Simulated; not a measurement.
# Sb_Zn (+2) in a 72-atom cell of ZnO (P6_3mc), part 2 of 2

Aim: the structure, spin and electronic states of Sb_Zn in ZnO (P6_3mc) with charge +2. The model is a cell of 72 host atoms with 1 Zn taken out and 1 Sb put in.

Plane-wave PAW DFT, r2SCAN; relaxation and single points of a defect supercell at fixed charge in a uniform background.

So far: Starting point; Geometry, r2SCAN.

**3. Levels and charges at this geometry**

Level of this step: plane-wave PAW DFT, r2SCAN; single point of a charged defect supercell on the structure relaxed with r2SCAN; PAW set soft_1.

The relaxed structure is kept and the sampling changed to a 2×2×2 shifted mesh. This run also reports how far each state near the gap is spread, and the spin density at the nuclei.

The sampling is now a 2×2×2 shifted mesh.

Input file qp2_M1.point/input.yaml:

```yaml
crystal:
  checkpoint: "../qp2_M1.relax.run"
  host: checkpoint
total_charge: 2
basis:
  ecutwfc: 500
  xc_grid: 2
hamiltonian:
  xc: r2scan
  pseudopotentials: { kind: paw, paw: { folder: soft_1 } }
kpoints:
  mp_grid: { grid: [2, 2, 2], shift: [0.5, 0.5, 0.5] }
magnetization:
  spin_polarized: true
  initial_magnetization: 1
  spin_locking: { lock_magnetization: hard }
scf:
  occupations: { method: fermi_dirac, width: 0.01 }
  max_iter: 100
output:
  forces: true
  eigenvalues: true
  charged_corrections:
    epsilon: [5.3, 5.3, 5.34]
    static_epsilon: [10.07, 10.07, 10.93]
    defect_position: [0.444444, 0.555556, 0.500209]
  eigenstates: { localisation: true }
  populations: true
  efg: {}
  band_densities: [{ bands: [v1, v1] }, { bands: [c1, c1] }]
  write_density: true
  write_potential: true
  volumetric_format: npy
checkpoint:
  read: "../qp2_M1.relax.run"
  write: "../qp2_M1.point.run"
  compress: false
  write_wavefunctions: false
  write_every: 100000
```

Run with:

```sh
$ dft run input.yaml --threads 4 --pin off --max-ram 15073MiB --backend cpu --events-out ev --progress --plain --runs-dir out
```

Numbers of over 12 decimals in the logs are rounded to 6 here.

Log:

```text
[...]
crystal.checkpoint: the structure is that of <dir>, a `relax` run, at its step 5: its result, under r2scan at a charge of 2 e; 72 atoms read, 0 with a starting moment; crystal.structure_sha256 for this input is
Sb: output.efg is read without spin–orbit coupling, which moves field gradients at and beside such atoms by some per cent and up to a factor of two; PAW files take it under magnetization.noncollinear and magnetization.spin_orbit
[...]
Crystal: 72 atoms, lattice volume = 850.248 Å³
Basis set: ecut = 500 eV, 21561 PW (Γ), exchange–correlation on 144×144×160 points (8 copies of the dense FFT grid, shifted against one another)
Bands: 397, of which v1, the nominal top of the filled ones, is band 325 counted from 1 (324 counted from 0)
Symmetry: 1 space group operations
[...]
k-points: 4 of 8 (time reversal used)
[...]
Stability of the state it starts from, as read at its close in the collinear treatment: not read, because the mixer in use, unlike msr1, does not test its closes by its own steps (another_mixer); its run was given moments
Starting moments: Σ|m| = 1 μB on 72 of 72 sites; this step starts from the density that it was given
[...]
SCF iter  10: F=-143405.448013 eV  HF=-143405.448013 eV  |F-HF|=6.72e-9  |Δ(HF+E_count)|=   3.16e-8  Δρ=1.24e-6 (↑1.24e-6 ↓1.23e-6)  dr2=3.69e-8  dr2_τ=4.39e-10  dr2_m=3.83e-10  M=1.000 μB ∫|m|=1.140 μB  ethr=1.54e-11  ⟨swp⟩=7.8  Hψ=18890  notcnv=0
SCF 1 converged in 10 iterations: F = -143405.448013 eV  dr2 = 3.69e-8
[...]
this state was not tested for a lower state beside it, because the mixer in use, unlike msr1, does not test its closes by its own steps (another_mixer; see scf.mixing.algorithm and scf.lower_state_search)
SCF converged after 10 iterations
Magnetization: 1.0000 μB (325.0000 up, 324.0000 down)
Absolute magnetization: 1.1171 μB (∫|ρ↑−ρ↓|, with the PAW one-centre terms)
[...]
Per-site moments (μB) at R_I (Å): [(0.000324553, 0.806239), (0.000658478, 0.808330), (0.00540516, 0.803357), [... 69 left out ...]
Free energy (F): -143405.448013 eV
[...]
Internal energy: -143405.448013 eV  (E = F + TS)
E sigma→0 (E₀):  -143405.448013 eV
Fermi energy:    8.188207 (↑ 8.735640, ↓ 7.786913) eV
[...]
--- Forces (eV/Å), atoms counted from 1 ---
  atom   1  Zn    -0.01397033     0.00006996     0.00688237
  atom   2  Zn     0.00843790    -0.01197214     0.00843121
  [... 3 atoms left out ...]
  atom   6  Zn     0.00143294    -0.02613371     0.00974655
  [... 4 atoms left out ...]
  atom  11  O      0.09395011     0.06535701     0.02596097
  [... 2 atoms left out ...]
  atom  14  Zn    -0.00439024    -0.00734357     0.00169346
  [... 15 atoms left out ...]
  atom  30  Zn     0.01078929    -0.02843974     0.00811386
  [... 4 atoms left out ...]
  atom  35  O     -0.09721327     0.05690614     0.03127277
  atom  36  O     -0.00216906    -0.00360213     0.01102175
  [... 1 atom left out ...]
  atom  38  Sb    -0.00491078     0.00656598    -0.01844034
  [... 1 atom left out ...]
  atom  40  O      0.01464119    -0.00427529    -0.10495016
  [... 2 atoms left out ...]
  atom  43  O     -0.00773211    -0.12078987     0.03004518
  [... 18 atoms left out ...]
  atom  62  Zn     0.03347026     0.00015424     0.00712382
  [... 10 atoms left out ...]
  max |Σ_I F_I| component: 8.65e-3 eV/Å
--- PAW observables at the nuclei: V_zz in 10²¹ V/m², potentials from the cell's mean, atoms counted from 1 ---
  [... 10 lines on atoms farther from the defect left out ...]
  atom   6  Zn V_zz =    +5.447065   η = 0.1487   by run symmetry: allowed
            electrostatic potential = -3945.830373 V   contact ρ = 169865.791210 e/Å³   contact ρ_s (e/Å³): all electrons +0.038835, valence +0.039938
  [... 8 lines on atoms farther from the defect left out ...]
  atom  11  O  V_zz =    +6.202066   η = 0.1437   by run symmetry: allowed
[...]
atom  14  Zn V_zz =    +5.635618   η = 0.1271   by run symmetry: allowed
[...]
atom  30  Zn V_zz =    +5.411996   η = 0.1405   by run symmetry: allowed
[...]
atom  35  O  V_zz =    +6.113846   η = 0.1461   by run symmetry: allowed
[...]
atom  36  O  V_zz =    -0.504470   η = 0.0534   by run symmetry: allowed
[...]
atom  38  Sb V_zz =    +1.485601   η = 0.0566   by run symmetry: allowed
[...]
atom  40  O  V_zz =    +5.935981   η = 0.0073   by run symmetry: allowed
[...]
atom  43  O  V_zz =    +6.130782   η = 0.1428   by run symmetry: allowed
[...]
atom  62  Zn V_zz =    +5.421720   η = 0.1368   by run symmetry: allowed
[...]
F Makov-Payne    = n/a  (the rows are of the electrons' constant alone; dft place-levels tells what screens the charge)
[...]
--- Band table (eV; the first three rows and the last of 8) ---
[...]
[... further k-points left out ...]
--- Löwdin populations: 72 sites ---
  site symbol       q [e]    m [muB]
     0     Zn     10.5068     0.0004
     1     Zn     10.5121     0.0005
  [... 3 atoms left out ...]
     5     Zn     10.5160     0.0048
  [... 4 atoms left out ...]
    10      O      7.0600     0.1223
  [... 2 atoms left out ...]
    13     Zn     10.5163     0.0048
  [... 15 atoms left out ...]
    29     Zn     10.5162     0.0049
  [... 4 atoms left out ...]
    34      O      7.0609     0.1276
    35      O      7.3003     0.0107
  [... 1 atom left out ...]
    37     Sb     13.2415     0.2572
  [... 1 atom left out ...]
    39      O      7.0651     0.1380
  [... 2 atoms left out ...]
    42      O      7.0602     0.1275
  [... 18 atoms left out ...]
    61     Zn     10.5164     0.0049
  [... 10 atoms left out ...]
  spilling = 0.008908 (of n_electrons = 649.000000)
--- Band densities, each state counted as filled ---
  window                                       electrons  max residual (eV)  cut levels
  bands: [v1, v1]                    1.000000 + 1.000000             3.4e-4           0
  bands: [c1, c1]                    1.000000 + 1.000000             2.2e-4           0
```

The job ended after 7.2 min (4 threads of Arm Neoverse V2, shared host; peak memory 8.3 GiB).

The column dr2 measures how far the density is from self-consistency, as an energy; F and HF (Harris–Foulkes) agree once it is small.

Under r2SCAN at a 2×2×2 shifted mesh the largest force component on this structure is 0.12 eV/Å, so it isn't at rest in these settings.

States next to the filling edge at the first k-point, on the run's own zero (eigenstates.tsv). The participation number counts the atoms that a state is spread over, of 72; bands count from 0.

| spin | band | energy (eV) | occupation | participation | largest share on | share |
| --- | --- | --- | --- | --- | --- | --- |
| down | 318 | 6.720 | 1.00 | 48.9 | O4 | 0.05 |
| down | 319 | 6.794 | 1.00 | 48.4 | O23 | 0.04 |
| down | 320 | 6.804 | 1.00 | 46.8 | O31 | 0.04 |
| down | 321 | 6.819 | 1.00 | 47.7 | O39 | 0.04 |
| down | 322 | 6.943 | 1.00 | 52.4 | O20 | 0.03 |
| down | 323 | 7.042 | 1.00 | 44.8 | O55 | 0.04 |
| down | 324 | 8.606 | 0.00 | 9.5 | Sb38 | 0.21 |
| down | 325 | 9.971 | 0.00 | 66.2 | Sb38 | 0.03 |
| down | 326 | 10.607 | 0.00 | 57.8 | Zn14 | 0.03 |
| down | 327 | 10.713 | 0.00 | 54.8 | Zn34 | 0.04 |
| down | 328 | 11.201 | 0.00 | 57.7 | Zn2 | 0.03 |
| up | 319 | 6.786 | 1.00 | 48.0 | O23 | 0.04 |
| up | 320 | 6.797 | 1.00 | 46.9 | O31 | 0.04 |
| up | 321 | 6.811 | 1.00 | 47.4 | O31 | 0.04 |
| up | 322 | 6.935 | 1.00 | 52.0 | O20 | 0.03 |
| up | 323 | 7.035 | 1.00 | 44.2 | O55 | 0.05 |
| up | 324 | 7.969 | 1.00 | 8.6 | Sb38 | 0.23 |
| up | 325 | 9.910 | 0.00 | 67.9 | Sb38 | 0.03 |
| up | 326 | 10.555 | 0.00 | 52.8 | Sb38 | 0.05 |
| up | 327 | 10.646 | 0.00 | 50.0 | Sb38 | 0.06 |
| up | 328 | 11.155 | 0.00 | 56.4 | Sb38 | 0.03 |
| up | 329 | 11.349 | 0.00 | 22.0 | Sb38 | 0.16 |

Under r2SCAN at the first k-point of a 2×2×2 shifted mesh, the highest filled state is spin up, spread over 9 of 72 atoms, and the lowest empty one, 0.64 eV above it, is spin down, spread over 10 of 72 atoms.

Valence electrons by atom (Löwdin), nearest atoms first, with the excess over far atoms of the same element, which can also hold differences between inequivalent host sites (the log counts sites from 0):

| atom | distance from the centre (Å) | electrons | excess |
| --- | --- | --- | --- |
| Sb38 | 0.01 | 13.241 | - |
| O11 | 1.99 | 7.060 | -0.246 |
| O35 | 2.00 | 7.061 | -0.245 |
| O43 | 2.01 | 7.060 | -0.246 |
| O40 | 2.03 | 7.065 | -0.241 |
| O36 | 3.17 | 7.300 | -0.006 |
| Zn6 | 3.31 | 10.516 | 0.004 |
| Zn30 | 3.32 | 10.516 | 0.005 |

The largest moments in the atoms' spheres: O40 0.14, O35 0.13, O43 0.13, O11 0.12, Sb38 0.08, O36 0.01 μB.

Contact couplings A = (2/3) μ0 ge μB gN μN ρs / (2S h), for each element's most abundant magnetic isotope:

| atom | isotope | distance from the centre (Å) | contact spin density (e/Å³) | A (MHz) |
| --- | --- | --- | --- | --- |
| Sb38 | 121Sb | 0.01 | 61.9 | 9876.5 |
| O40 | 17O | 2.03 | 1.32 | -118.6 |
| O35 | 17O | 2.00 | 1.24 | -111.4 |
| O43 | 17O | 2.01 | 1.23 | -110.4 |
| O11 | 17O | 1.99 | 1.19 | -107.1 |
| O36 | 17O | 3.17 | 0.0701 | -6.3 |
| O27 | 17O | 4.98 | 0.0610 | -5.5 |
| O59 | 17O | 4.98 | 0.0588 | -5.3 |
| O51 | 17O | 4.98 | 0.0566 | -5.1 |
| O15 | 17O | 5.00 | 0.0388 | -3.5 |

Spin density in the ac plane at fractional y = 0.556, through the centre, with atoms of Zn and O and Sb within 0.45 Å of it.

Values in e/Å³, 13 rows by 16 columns, each cell a mean:
```
 0.00  0.00  0.00  0.00  0.00  0.00  0.00  0.00  0.00  0.00  0.00  0.00  0.00  0.00  0.00  0.00
 0.00  0.00  0.00  0.00  0.00  0.00  0.00  0.00  0.00  0.00  0.00  0.00  0.00  0.00  0.00  0.00
 0.00  0.00  0.00  0.00  0.00  0.00  0.01  0.02  0.01  0.00  0.00  0.00  0.00  0.00  0.00  0.00
 0.00  0.00  0.00  0.00  0.00  0.00  0.05  0.14  0.01  0.00  0.00  0.00  0.00  0.00  0.00  0.00
 0.00  0.00  0.01  0.00  0.00  0.00  0.07  0.19  0.01  0.00  0.00  0.00  0.01  0.00  0.00  0.00
 0.00  0.00  0.00  0.00  0.00  0.02  0.02  0.00  0.03  0.01  0.00  0.00  0.00  0.00  0.00  0.00
 0.00  0.00  0.00  0.00  0.00  0.01  0.00 -0.04  0.02  0.00  0.00  0.00  0.00  0.00  0.00  0.00
 0.00  0.00  0.00  0.00  0.00  0.00  0.03  0.04  0.01  0.00  0.00  0.00  0.00  0.00  0.00  0.00
 0.00  0.00  0.00  0.00  0.00  0.00  0.00  0.01  0.00  0.00  0.00  0.00  0.00  0.00  0.00  0.00
 0.00  0.00  0.00  0.00  0.00  0.00  0.00  0.01  0.00  0.00  0.00  0.00  0.00  0.00  0.00  0.00
 0.00  0.00  0.00  0.00  0.00  0.00  0.01  0.02  0.00  0.00  0.00  0.00  0.01  0.00  0.00  0.00
 0.00  0.00  0.00  0.00  0.00  0.00  0.00  0.00  0.00  0.00  0.00  0.00  0.00  0.00  0.00  0.00
 0.00  0.00  0.00  0.00  0.00  0.00  0.00  0.00  0.00  0.00  0.00  0.00  0.00  0.00  0.00  0.00
```
Columns run along a (9.7 Å), rows up along c (10.4 Å). Atoms in or near the plane, at fractional coordinates: Zn at (0.11, 0.00), O at (0.11, 0.19), Zn at (0.10, 0.50), O at (0.11, 0.69), Zn at (0.44, 0.00), O at (0.45, 0.20), Sb at (0.45, 0.50), O at (0.44, 0.70), Zn at (0.78, 0.00), O at (0.78, 0.19), Zn at (0.79, 0.50), O at (0.78, 0.69).

Electrostatic potential energy in the ac plane at fractional y = 0.556, through the centre, with atoms of Zn and O and Sb within 0.45 Å of it. With pseudopotentials it is smooth inside the atoms' cores, unlike the true potential.

Values in eV, 13 rows by 16 columns, each cell a mean:
```
  0 -31 -26   4  11   7 -20 -32  -5  10  10  -9 -34 -18   8  11
 11   9   9  11  11  11  10   9  10  11  11  10   9  10  11  11
 10  11  11   9   6   9  10  10  10   7   7  10  11  11   8   6
  7 -20 -18   7   6   8 -13 -27   1   7   7  -1 -25  -6   7   4
  9 -14 -11  10  10   9  -6 -17   4  10  11   3 -18  -2  11  10
  1 -21 -13   7   9   2 -18 -24  -9   7  10   0 -21 -12   8  10
-12 -46 -38   2   8  -5 -32 -34 -23   4   8 -15 -46 -36   4  10
  7  -5  -1   9  10   5  -9 -15  -2   8  10   6  -6   0  10  11
 11  11  11  11  10  10   9   9  10  10  10  11  11  11  10  10
  9   0   1   8   3   8   2  -5   7   5   5   7  -3   5   6   3
  6 -29 -24   7   7   8 -16 -31   0   8   8  -3 -33 -13   9   8
 10  -1   1  10  11  10   4  -2   8  11  11   8  -3   5  11  11
 -5 -41 -36   1  11   5 -31 -43 -13  10  10 -16 -43 -27   7  11
```
Columns run along a (9.7 Å; values clipped at the 3rd and 97th percentile), rows up along c (10.4 Å). Atoms in or near the plane, at fractional coordinates: Zn at (0.11, 0.00), O at (0.11, 0.19), Zn at (0.10, 0.50), O at (0.11, 0.69), Zn at (0.44, 0.00), O at (0.45, 0.20), Sb at (0.45, 0.50), O at (0.44, 0.70), Zn at (0.78, 0.00), O at (0.78, 0.19), Zn at (0.79, 0.50), O at (0.78, 0.69).

Valence density in the ac plane at fractional y = 0.556, through the centre, with atoms of Zn and O and Sb within 0.45 Å of it. It is the smooth field of the valence electrons, not physical close to the nuclei.

Values in e/Å³, 13 rows by 16 columns, each cell a mean:
```
 0  6  4  0  0  0  2  6  1  0  0  1  7  2  0  0
 0  0  0  0  0  0  0  0  0  0  0  0  0  0  0  0
 0  0  0  0  0  0  0  0  0  0  0  0  0  0  0  0
 1  4  3  0  0  0  3  4  1  0  0  1  4  2  0  0
 0  3  2  0  0  0  2  3  1  0  0  1  3  1  0  0
 0  3  1  0  0  0  2  3  1  0  0  0  3  1  0  0
 1 16  7  0  0  1  5 10  2  0  0  1 17  6  0  0
 0  1  0  0  0  0  1  1  0  0  0  0  1  0  0  0
 0  0  0  0  0  0  0  0  0  0  0  0  0  0  0  0
 0  1  1  0  0  0  1  2  1  0  0  1  1  1  0  0
 1  5  4  1  0  0  3  5  1  0  0  1  6  2  0  0
 0  1  1  0  0  0  1  1  0  0  0  0  1  1  0  0
 1 12  8  0  0  0  5 14  1  0  0  1 15  4  0  0
```
Columns run along a (9.7 Å), rows up along c (10.4 Å). Atoms in or near the plane, at fractional coordinates: Zn at (0.11, 0.00), O at (0.11, 0.19), Zn at (0.10, 0.50), O at (0.11, 0.69), Zn at (0.44, 0.00), O at (0.45, 0.20), Sb at (0.45, 0.50), O at (0.44, 0.70), Zn at (0.78, 0.00), O at (0.78, 0.19), Zn at (0.79, 0.50), O at (0.78, 0.69).

**4. Summary of results**

```yaml
charge: +2
total_moment: 1.00 μB, locked in the input
energy_gained_in_the_first_finished_relaxation_of_this_state_as_set_up: 2.30 eV, from the randomly displaced start
largest_displacement_from_the_ideal_sites: 0.14 Å
neighbours_of_sb38: O 2.00, O 2.01, O 2.01, O 2.02, O 3.18, Zn 3.32, Zn 3.32, Zn 3.32, Zn 3.32, Zn 3.32, Zn 3.33, Zn 3.33, Zn 3.33, Zn 3.33 Å
move_of_sb38_off_its_site: 0.01 Å
highest_filled_state_at_the_first_k_point: spin up, spread over 9 of 72 atoms
lowest_empty_state_at_the_first_k_point: 0.64 eV above it, spin down, spread over 10 of 72 atoms
largest_moment_in_an_atom_s_sphere: 0.14 μB on O40; 2 others come within a tenth of that
largest_contact_hyperfine_coupling: 9876 MHz (121Sb, Sb38)
```

In words: At charge +2 the cell relaxes by 2.30 eV from its start (a figure that depends in part on that start) in its first finished relaxation; after the last one (r2SCAN) atoms stand up to 0.14 Å from the ideal sites; at the first k-point the highest filled state is spread over 9 of 72 atoms and the lowest empty one lies 0.64 eV above it. The energy fell by 2.300 eV from the randomly displaced start; against the sites as typed, Zn33 ends farthest off, by 0.14 Å, once the mean shift is taken out. Keep in mind: r2SCAN makes the gap too small and tends to spread out bound carriers; spin–orbit coupling, which can matter with heavy atoms, is left out; force components of up to 0.12 eV/Å remain in a run at the final settings.

[Logs are printed without paths, hosts, clocks, repeated set-up lines and the standing remarks that a program may print on its own settings, such as how far it seeks lower states.]

[Hosts, paths, dates, database ids (printed as entryN), source tags and the programs' standing remarks are cut or masked in the printed files.]

[A defect's name tells the site on which it was built; relaxed atoms can leave that site.]

[For some hosts the program warned that the k-mesh of the response run may be too coarse for force constants and the static dielectric constant; such warnings are not shown here.]
